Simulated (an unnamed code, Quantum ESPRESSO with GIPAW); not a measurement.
# Solid-state NMR of Rb2MgF4 by GIPAW

The task is to compute the NMR parameters of Rb2MgF4 site by site.

Program: Quantum ESPRESSO with GIPAW 8.0dev (patched build). Level of theory: DFT, PBEsol, plane-wave PAW (pslibrary 1.0.0 recipes), scalar-relativistic, GIPAW; a patched development version of the program. Results are calculated unless marked as measured.

### 1. The structure

The structure is tetragonal, space group I4/mmm (No. 139). Conventional cell: a = 4.045 Å, b = 4.045 Å, c = 13.772 Å, α = 90.00°, β = 90.00°, γ = 90.00°. Nearest to Rb lie 9 F at 2.83 to 2.88 Å. Mg has 6 F at 2.01 to 2.02 Å nearest. F has 1 Mg at 2.01 Å and 5 Rb at 2.83 to 2.86 Å nearest. Nearest to F lie 2 Mg at 2.02 Å and 4 Rb at 2.88 Å. Farther neighbours and most contacts between anions are not listed.

The cell is a computed entry of the Materials Project; it need not be the form that is stable at ambient conditions.

This structure had its atoms relaxed beforehand (DFT, PBEsol, plane-wave PAW (pslibrary 1.0.0 recipes), Quantum ESPRESSO with GIPAW), starting from the database entry, since shieldings follow bond lengths closely.

### 2. Ground state

GIPAW is a response on top of the ground state, so the wavefunctions come first. Their errors pass straight into the induced current, hence the tight threshold. No empty states are asked for: the response is solved without them. The mesh has a spacing of 0.44 Å⁻¹ at most. The PAW files were made with ld1.x from the pslibrary 1.0.0 recipes, with GIPAW reconstruction switched on (the recipe of F slightly mended, as the packaged one fails to give a sound file).

The input, scf.in:

```
&control
  calculation = 'scf'
  prefix = 'x'
  outdir = './tmp/'
  pseudo_dir = './'
/
&system
  ibrav = 0
  nat = 7
  ntyp = 3
  ecutwfc = 65
  ecutrho = 390
  nbnd = 28
/
&electrons
  conv_thr = 1.0d-10
  mixing_beta = 0.7
  electron_maxstep = 100
/
ATOMIC_SPECIES
  Rb 85.468 Rb.pbesol-spn-kjpaw_psl.1.0.0-gipaw.UPF
  Mg 24.305 Mg.pbesol-spnl-kjpaw_psl.1.0.0-gipaw.UPF
  F 18.998 F.pbesol-n-kjpaw_psl.1.0.0-gipaw.UPF
CELL_PARAMETERS angstrom
  -2.02236251 2.02236251 6.88583408
  2.02236251 -2.02236251 6.88583408
  2.02236251 2.02236251 -6.88583408
ATOMIC_POSITIONS crystal
  Rb 0.35160929 0.35160929 -0.00000000
  Rb 0.64839071 0.64839071 0.00000000
  Mg -0.00000000 -0.00000000 -0.00000000
  F 0.14578231 0.14578231 -0.00000000
  F 0.85421769 0.85421769 0.00000000
  F 0.50000000 0.00000000 0.50000000
  F 0.00000000 0.50000000 0.50000000
K_POINTS automatic
  5 5 5 0 0 0
```

The run is started by

```bash
mpirun -np 4 pw.x -nk 4 -in scf.in > scf.out
```

The log of the run:

```text
using ibrav=0 with symmetry is DISCOURAGED, use correct ibrav instead

     bravais-lattice index     =            0
     lattice parameter (alat)  =      14.0901  a.u.
     unit-cell volume          =     760.2058 (a.u.)^3
     number of atoms/cell      =            7
     number of atomic types    =            3
     number of electrons       =        56.00
     number of Kohn-Sham states=           28
     kinetic-energy cutoff     =      65.0000  Ry
     charge density cutoff     =     390.0000  Ry
     scf convergence threshold =      1.0E-10
     mixing beta               =       0.7000
     number of iterations used =            8  plain     mixing
     Exchange-correlation= SLA-PW-PSX-PSC
                           (   1   4  10   8   0   0   0)
[...]
Rb                9.00    85.46800     Rb( 1.00)
     Mg               10.00    24.30500     Mg( 1.00)
     F                 7.00    18.99800     F ( 1.00)

     16 Sym. Ops., with inversion, found
[...]
number of k points=    18
[...]
Dense  grid:    98737 G-vectors     FFT dimensions: (  90,  90,  90)

     Smooth grid:    53859 G-vectors     FFT dimensions: (  75,  75,  75)

     Check: negative core charge=   -0.000007

     Initial potential from superposition of free atoms

     starting charge      55.9549, renormalised to      56.0000
     Starting wfcs are   37 randomized atomic wfcs

     Self-consistent Calculation

     iteration #  1     ecut=    65.00 Ry     beta= 0.70
     Davidson diagonalization with overlap
     ethr =  1.00E-02,  avg # of iterations =  2.0

     total energy              =    -848.45829894 Ry
     estimated scf accuracy    <       0.83779309 Ry

     iteration #  2     ecut=    65.00 Ry     beta= 0.70
     Davidson diagonalization with overlap
     ethr =  1.50E-03,  avg # of iterations =  4.0

     total energy              =    -848.66377588 Ry
     estimated scf accuracy    <       1.05350365 Ry

     iteration #  3     ecut=    65.00 Ry     beta= 0.70
     Davidson diagonalization with overlap
     ethr =  1.50E-03,  avg # of iterations =  2.0

     total energy              =    -848.86968065 Ry
     estimated scf accuracy    <       0.00625125 Ry

[...]
total energy              =    -848.87486332 Ry
[...]
iteration # 12     ecut=    65.00 Ry     beta= 0.70
     Davidson diagonalization with overlap
     ethr =  4.88E-12,  avg # of iterations =  3.1

     total energy              =    -848.87486332 Ry
     estimated scf accuracy    <          1.0E-10 Ry

     iteration # 13     ecut=    65.00 Ry     beta= 0.70
     Davidson diagonalization with overlap
     ethr =  1.86E-13,  avg # of iterations =  3.2

     End of self-consistent calculation
     [one-electron energies left out]

!    total energy              =    -848.87486332 Ry
     total all-electron energy =    -13115.075881 Ry
     estimated scf accuracy    <          1.5E-12 Ry

     The total energy is the sum of the following terms:
     one-electron contribution =    -258.52507409 Ry
     hartree contribution      =     157.22740404 Ry
     xc contribution           =     -93.97369122 Ry
     ewald contribution        =    -239.50745682 Ry
     one-center paw contrib.   =    -414.09604523 Ry

     convergence has been achieved in  13 iterations
[...]
JOB DONE.
```

It converged in 13 cycles to an estimated accuracy of 2e-12 Ry, on 18 irreducible k-points.

### 3. Magnetic response

A uniform field breaks periodicity, so gipaw.x applies it as a wave of small q and takes the limit. It solves for the first-order states, builds the induced current and gets the field at each nucleus by Biot–Savart; the PAW spheres add what the smooth waves miss near the nuclei. pawproj makes the reconstruction use the PAW data sets' own projectors.

The input, nmr.in:

```
&inputgipaw
  job = 'nmr'
  prefix = 'x'
  tmp_dir = './tmp/'
  restart_mode = 'from_scratch'
  verbosity = 'low'
  q_gipaw = 0.01
  spline_ps = .true.
  conv_threshold = 1.0d-11
  use_nmr_macroscopic_shape = .false.
  pawproj(1) = .true.
  pawproj(2) = .true.
  pawproj(3) = .true.
/
```

The run is started by

```bash
mpirun -np 4 gipaw.x -in nmr.in > nmr.out
```

The log of the run:

```text
[banner, memory and clock lines left out]
[a note of our patched build left out]

     Parallelizing q-star over 1 images

     IMPORTANT: XC functional enforced from input :
     Exchange-correlation= PBESOL
                           (   1   4  10   8   0   0   0)
     Any further DFT definition will be discarded
     Please, verify this is what you really want

     Check: negative core charge=   -0.000007
[...]
projs nearly linearly dependent: l=0  n1,n2= 1, 2  s=  0.99580793
[...]
alpha_pv=    140.9072 eV

     spline_ps is .false., expect some extrapolation errors

     q-space interpolation up to    78.00 Rydberg

     GIPAW job: nmr
     NMR macroscopic correction: no
[...]
Computing the magnetic susceptibility     isolve=0    ethr=  0.1000E-10
     Starting from scratch
     k-point #    1 of    18      pool #  1
[...]
End of magnetic susceptibility calculation

     f-sum rule (1st term):
           -49.2905         -0.0000         -0.0000
            -0.0000        -49.2905         -0.0000
             0.0000          0.0000        -49.2880

     f-sum rule (2nd term):
            -1.6597          0.0000          0.0000
            -0.0000         -1.6597         -0.0000
             0.0000         -0.0000         -1.6621

     f-sum rule (should be   -50.9461):
           -50.9502         -0.0000         -0.0000
            -0.0000        -50.9502         -0.0000
             0.0000          0.0000        -50.9501

[... susceptibilities left out ...]
     Contributions to the NMR chemical shifts: -------------------------------

     Macroscopic shape contribution in ppm:                    0.00
             0.0000          0.0000          0.0000
             0.0000          0.0000          0.0000
             0.0000          0.0000          0.0000

     Core contribution in ppm:

     Atom  1  Rb  pos: ( -0.000000  0.000000  0.649427)  core sigma:        3326.77
     Atom  2  Rb  pos: (  0.000000 -0.000000  1.197587)  core sigma:        3326.77
     Atom  3  Mg  pos: (  0.000000  0.000000  0.000000)  core sigma:         412.20
     Atom  4  F   pos: ( -0.000000  0.000000  0.269262)  core sigma:         305.83
     Atom  5  F   pos: (  0.000000 -0.000000  1.577752)  core sigma:         305.83
     Atom  6  F   pos: (  0.000000  0.271233  0.000000)  core sigma:         305.83
     Atom  7  F   pos: (  0.271233  0.000000  0.000000)  core sigma:         305.83

     Bare contribution in ppm:

     Atom  1  Rb  pos: ( -0.000000  0.000000  0.649427)  bare sigma:         105.48
[...]
Atom  2  Rb  pos: (  0.000000 -0.000000  1.197587)  bare sigma:         105.48
[...]
Atom  3  Mg  pos: (  0.000000  0.000000  0.000000)  bare sigma:          94.84
[...]
Atom  4  F   pos: ( -0.000000  0.000000  0.269262)  bare sigma:          84.60
[...]
Atom  5  F   pos: (  0.000000 -0.000000  1.577752)  bare sigma:          84.60
[...]
Atom  6  F   pos: (  0.000000  0.271233  0.000000)  bare sigma:          91.37
[...]
Atom  7  F   pos: (  0.271233  0.000000  0.000000)  bare sigma:          91.37
[...]
Diamagnetic contribution in ppm:

     Atom  1  Rb  pos: ( -0.000000  0.000000  0.649427)  dia sigma:         -16.00
[...]
Atom  2  Rb  pos: (  0.000000 -0.000000  1.197587)  dia sigma:         -16.00
[...]
Atom  3  Mg  pos: (  0.000000  0.000000  0.000000)  dia sigma:         169.02
[...]
Atom  4  F   pos: ( -0.000000  0.000000  0.269262)  dia sigma:          43.06
[...]
Atom  5  F   pos: (  0.000000 -0.000000  1.577752)  dia sigma:          43.06
[...]
Atom  6  F   pos: (  0.000000  0.271233  0.000000)  dia sigma:          43.28
[...]
Atom  7  F   pos: (  0.271233  0.000000  0.000000)  dia sigma:          43.28
[...]
Paramagnetic contribution in ppm:

     Atom  1  Rb  pos: ( -0.000000  0.000000  0.649427)  para sigma:       -1052.93
[...]
Atom  2  Rb  pos: (  0.000000 -0.000000  1.197587)  para sigma:       -1052.93
[...]
Atom  3  Mg  pos: (  0.000000  0.000000  0.000000)  para sigma:         250.28
[...]
Atom  4  F   pos: ( -0.000000  0.000000  0.269262)  para sigma:         147.21
[...]
Atom  5  F   pos: (  0.000000 -0.000000  1.577752)  para sigma:         147.21
[...]
Atom  6  F   pos: (  0.000000  0.271233  0.000000)  para sigma:         170.60
[...]
Atom  7  F   pos: (  0.271233  0.000000  0.000000)  para sigma:         170.60
[...]
Paramagnetic US occ-occ contribution in ppm:

     Atom  1  Rb  pos: ( -0.000000  0.000000  0.649427)  para_oo sigma:          -3.78
[...]
Atom  2  Rb  pos: (  0.000000 -0.000000  1.197587)  para_oo sigma:          -3.78
[...]
Atom  3  Mg  pos: (  0.000000  0.000000  0.000000)  para_oo sigma:          -1.86
[...]
Atom  4  F   pos: ( -0.000000  0.000000  0.269262)  para_oo sigma:          -0.94
[...]
Atom  5  F   pos: (  0.000000 -0.000000  1.577752)  para_oo sigma:          -0.94
[...]
Atom  6  F   pos: (  0.000000  0.271233  0.000000)  para_oo sigma:          -1.59
[...]
Atom  7  F   pos: (  0.271233  0.000000  0.000000)  para_oo sigma:          -1.59
[...]
Paramagnetic US L_R Q_R contribution in ppm:

     Atom  1  Rb  pos: ( -0.000000  0.000000  0.649427)  para_lq sigma:         713.84
[...]
Atom  2  Rb  pos: (  0.000000 -0.000000  1.197587)  para_lq sigma:         713.84
[...]
Atom  3  Mg  pos: (  0.000000  0.000000  0.000000)  para_lq sigma:        -366.85
[...]
Atom  4  F   pos: ( -0.000000  0.000000  0.269262)  para_lq sigma:        -310.54
[...]
Atom  5  F   pos: (  0.000000 -0.000000  1.577752)  para_lq sigma:        -310.54
[...]
Atom  6  F   pos: (  0.000000  0.271233  0.000000)  para_lq sigma:        -304.91
[...]
Atom  7  F   pos: (  0.271233  0.000000  0.000000)  para_lq sigma:        -304.91
[...]
Total NMR chemical shifts in ppm: ---------------------------------------
     (adopting the Simpson convention for anisotropy and asymmetry)-----------

     Atom  1  Rb  pos: ( -0.000000  0.000000  0.649427)  Total sigma:        3073.38
          3072.0304          0.0000         -0.0000
            -0.0000       3072.0304         -0.0000
            -0.0000         -0.0000       3076.0939

     Rb      1    anisotropy:      4.06    eta:    0.0000
[...]
Atom  2  Rb  pos: (  0.000000 -0.000000  1.197587)  Total sigma:        3073.38
[... its tensor is left out ...]
     Atom  3  Mg  pos: (  0.000000  0.000000  0.000000)  Total sigma:         557.62
           554.8668          0.0000          0.0000
             0.0000        554.8668         -0.0000
            -0.0000         -0.0000        563.1379

     Mg      3    anisotropy:      8.27    eta:    0.0000
[...]
Atom  4  F   pos: ( -0.000000  0.000000  0.269262)  Total sigma:         269.21
           273.2672         -0.0000         -0.0000
            -0.0000        273.2672          0.0000
             0.0000         -0.0000        261.1026

     F       4    anisotropy:    -12.16    eta:    0.0000
[...]
Atom  5  F   pos: (  0.000000 -0.000000  1.577752)  Total sigma:         269.21
[... its tensor is left out ...]
     Atom  6  F   pos: (  0.000000  0.271233  0.000000)  Total sigma:         304.57
           309.2053          0.0000          0.0000
             0.0000        294.0033         -0.0000
            -0.0000         -0.0000        310.5114

     F       6    anisotropy:    -15.86    eta:    0.1236
[...]
Atom  7  F   pos: (  0.271233  0.000000  0.000000)  Total sigma:         304.57
[... its tensor is left out ...]
```

The f-sum rule is met to 0.0041 of 50.9 (0.008 %). Converged shieldings require that this miss be small, but a small miss does not prove them.

From the symmetric part of each tensor, with principal values σ11 ≤ σ22 ≤ σ33: σ_iso is their mean, the span is σ33 − σ11 and the skew 3(σ_iso − σ22)/span. (gipaw.x prints an anisotropy in another convention.)

| site | atom no. | atoms in cell | σ_iso (ppm) | span (ppm) | skew |
| --- | --- | --- | --- | --- | --- |
| Rb | 1 | 2 | 3073 | 4 | 1.00 |
| Mg | 3 | 1 | 557.6 | 8.3 | 1.00 |
| F(1) | 4 | 2 | 269.2 | 12.2 | -1.00 |
| F(2) | 6 | 2 | 304.6 | 16.5 | -0.84 |

The macroscopic shape term is switched off. For a spherical sample the valence susceptibility of this run would add about 9 ppm to every site, a rough estimate, since the susceptibility converges slowly and lacks part of the PAW terms. Differences within the crystal don't depend on it, but shieldings of different compounds can't be compared to better than a few ppm without it.

An axis of order three or more runs through Rb, Mg and F(1), so two principal values coincide and the skew is ±1. In this run the largest span is that of F(2) (site symmetry mmm), with principal values 294.0, 309.2 and 310.5 ppm. On F(1) the least shielded direction lies along its short bond to Mg.

### 4. Electric field gradients

25Mg and 87Rb have a quadrupole moment, which couples to the field gradient and broadens the lines. The gradient is a property of the ground-state density and needs no response; it is taken from a second code that counts the whole PAW charge. C_Q = eQV_zz/h, with Q = 0.1994 barn for 25Mg, 0.1335 barn for 87Rb.

This step: DFT, PBEsol, plane-wave PAW, default files (PAW set soft_2), scalar-relativistic, field gradients (unnamed code), on the same atoms.

The input, input.yaml:

```yaml
crystal:
  lattice:
    - [-2.0223625089, 2.0223625089, 6.8858340777]
    - [2.0223625089, -2.0223625089, 6.8858340777]
    - [2.0223625089, 2.0223625089, -6.8858340777]
  atoms:
    - { symbol: Rb, position: [0.3516092856, 0.3516092856, 0.0] }
    - { symbol: Rb, position: [0.6483907144, 0.6483907144, 0.0] }
    - { symbol: Mg, position: [0.0, 0.0, 0.0] }
    - { symbol: F, position: [0.1457823113, 0.1457823113, 0.0] }
    - { symbol: F, position: [0.8542176887, 0.8542176887, 0.0] }
    - { symbol: F, position: [0.5, 0.0, 0.5] }
    - { symbol: F, position: [0.0, 0.5, 0.5] }
kpoints:
  mp_grid: { grid: [6, 6, 6] }
scf:
  occupations: { method: fixed }
hamiltonian:
  xc: pbesol
  pseudopotentials: { kind: paw, frozen_core: stored }
output:
  forces: false
  stress: false
  efg: { quadrupole_moments_barn: { Rb: 0.1335, Mg: 0.1994 } }
  write_density: true
  write_potential: true
  elf: true
  volumetric_format: npy
```

The run is started by

```bash
dft run input.yaml --threads 4 --pin off --max-ram 8192MiB --backend cpu --events-out ev --progress --plain --runs-dir out
```

The log of the run:

```text
[... set-up, SCF cycles and energies left out ...]
--- PAW observables at the nuclei: V_zz in 10²¹ V/m², potentials from the cell's mean, atoms counted from 1 ---
  atom   1  Rb V_zz =    +0.226716   η = 0.0000   by run symmetry: allowed   C_q = +0.7318 MHz
  atom   2  Rb V_zz =    +0.226716   η = 0.0000   by run symmetry: allowed   C_q = +0.7318 MHz
  atom   3  Mg V_zz =    -0.575285   η = 0.0000   by run symmetry: allowed   C_q = -2.7737 MHz
  atom   4  F  V_zz =    +2.628401   η = 0.0000   by run symmetry: allowed
  atom   5  F  V_zz =    +2.628401   η = 0.0000   by run symmetry: allowed
  atom   6  F  V_zz =    +4.931806   η = 0.0370   by run symmetry: allowed
  atom   7  F  V_zz =    +4.931806   η = 0.0370   by run symmetry: allowed
--- Band table (eV; the first three rows and the last of 30) ---
  k-point 0: bands = ["-67.8343", "-34.7999", "-34.7999", "-34.7768", "-20.0389", "-19.9068", "-17.2218", "-16.7858", "-16.3058", "-16.2663", "-4.3738", "-4.0737", "-4.0737", "-3.9797", "-3.9797", "-3.9432", "0.3196", "0.3196", "0.8299", "1.5530", "1.7213", "1.9631", "1.9631", "2.3096", "2.3096", "2.3396", "2.4599", "2.4599", "9.0251", "11.2649", "12.2933", "12.3497", "12.5272", "13.5347", "13.5347"]
  k-point 1: bands = ["-67.8343", "-34.8013", "-34.8013", "-34.7768", "-19.9955", "-19.8931", "-17.1640", "-16.8284", "-16.3230", "-16.2945", "-4.3995", "-4.2158", "-4.0865", "-4.0346", "-3.9307", "-3.8686", "-0.0305", "0.5987", "0.8306", "1.6018", "1.6264", "1.6971", "1.9011", "2.0319", "2.1319", "2.4128", "2.4309", "2.4906", "9.9330", "11.5376", "12.6748", "13.0409", "13.0462", "13.7239", "13.8341"]
  k-point 2: bands = ["-67.8343", "-34.8042", "-34.8042", "-34.7766", "-19.9172", "-19.8746", "-17.0322", "-16.9117", "-16.3378", "-16.3298", "-4.4844", "-4.4354", "-4.2019", "-4.1518", "-4.1450", "-3.9169", "-0.5585", "1.0342", "1.0618", "1.1632", "1.5189", "1.8159", "1.8617", "2.1646", "2.2599", "2.3745", "2.4730", "2.5275", "11.3216", "11.6474", "12.1902", "13.1912", "13.9067", "14.4099", "14.7500"]
  k-point 29: bands = ["-67.8343", "-34.7999", "-34.7999", "-34.7768", "-19.9920", "-19.9547", "-17.2337", "-16.7858", "-16.2882", "-16.2682", "-4.4126", "-4.1496", "-4.1496", "-3.9260", "-3.8974", "-3.8974", "0.3268", "0.3268", "1.1290", "1.4495", "1.7251", "1.9371", "1.9371", "2.0692", "2.2693", "2.2693", "2.4991", "2.4991", "10.0024", "10.8729", "10.8808", "12.4872", "12.9808", "13.8157", "13.8157"]

[the lines on potentials at the nuclei are left out]
```

Wall time 3.8 s (4 threads); peak memory 0.5 GiB.

Among nuclei of half-integer spin the second-order effect is largest for 25Mg on Mg (spin 5/2, C_Q -2.77 MHz): at 9.4 T it moves the centre of gravity of the MAS line by -77 ppm from δ_iso, and by a quarter of that at twice the field, by δ_Q = −(3/40)(C_Q/ν0)²(1 + η²/3)[I(I+1) − 3/4]/[I²(2I−1)²] × 10⁶ ppm with ν0 = 24.5 MHz.

(Part 1 of 2 ends here.)

[Banner, clock, file and message-heading lines were taken out of the pw.x and gipaw.x logs.]

[Logs are printed without paths, hosts, clocks, repeated set-up lines and the standing remarks that a program may print on its own settings, such as how far it seeks lower states.]

[Hosts, paths, dates, database ids (printed as entryN), source tags and the programs' standing remarks are cut or masked in the printed files.]

[Where no reference line passes its bar on scatter, no shift is given, so a measured shift of this compound may stand uncompared.]
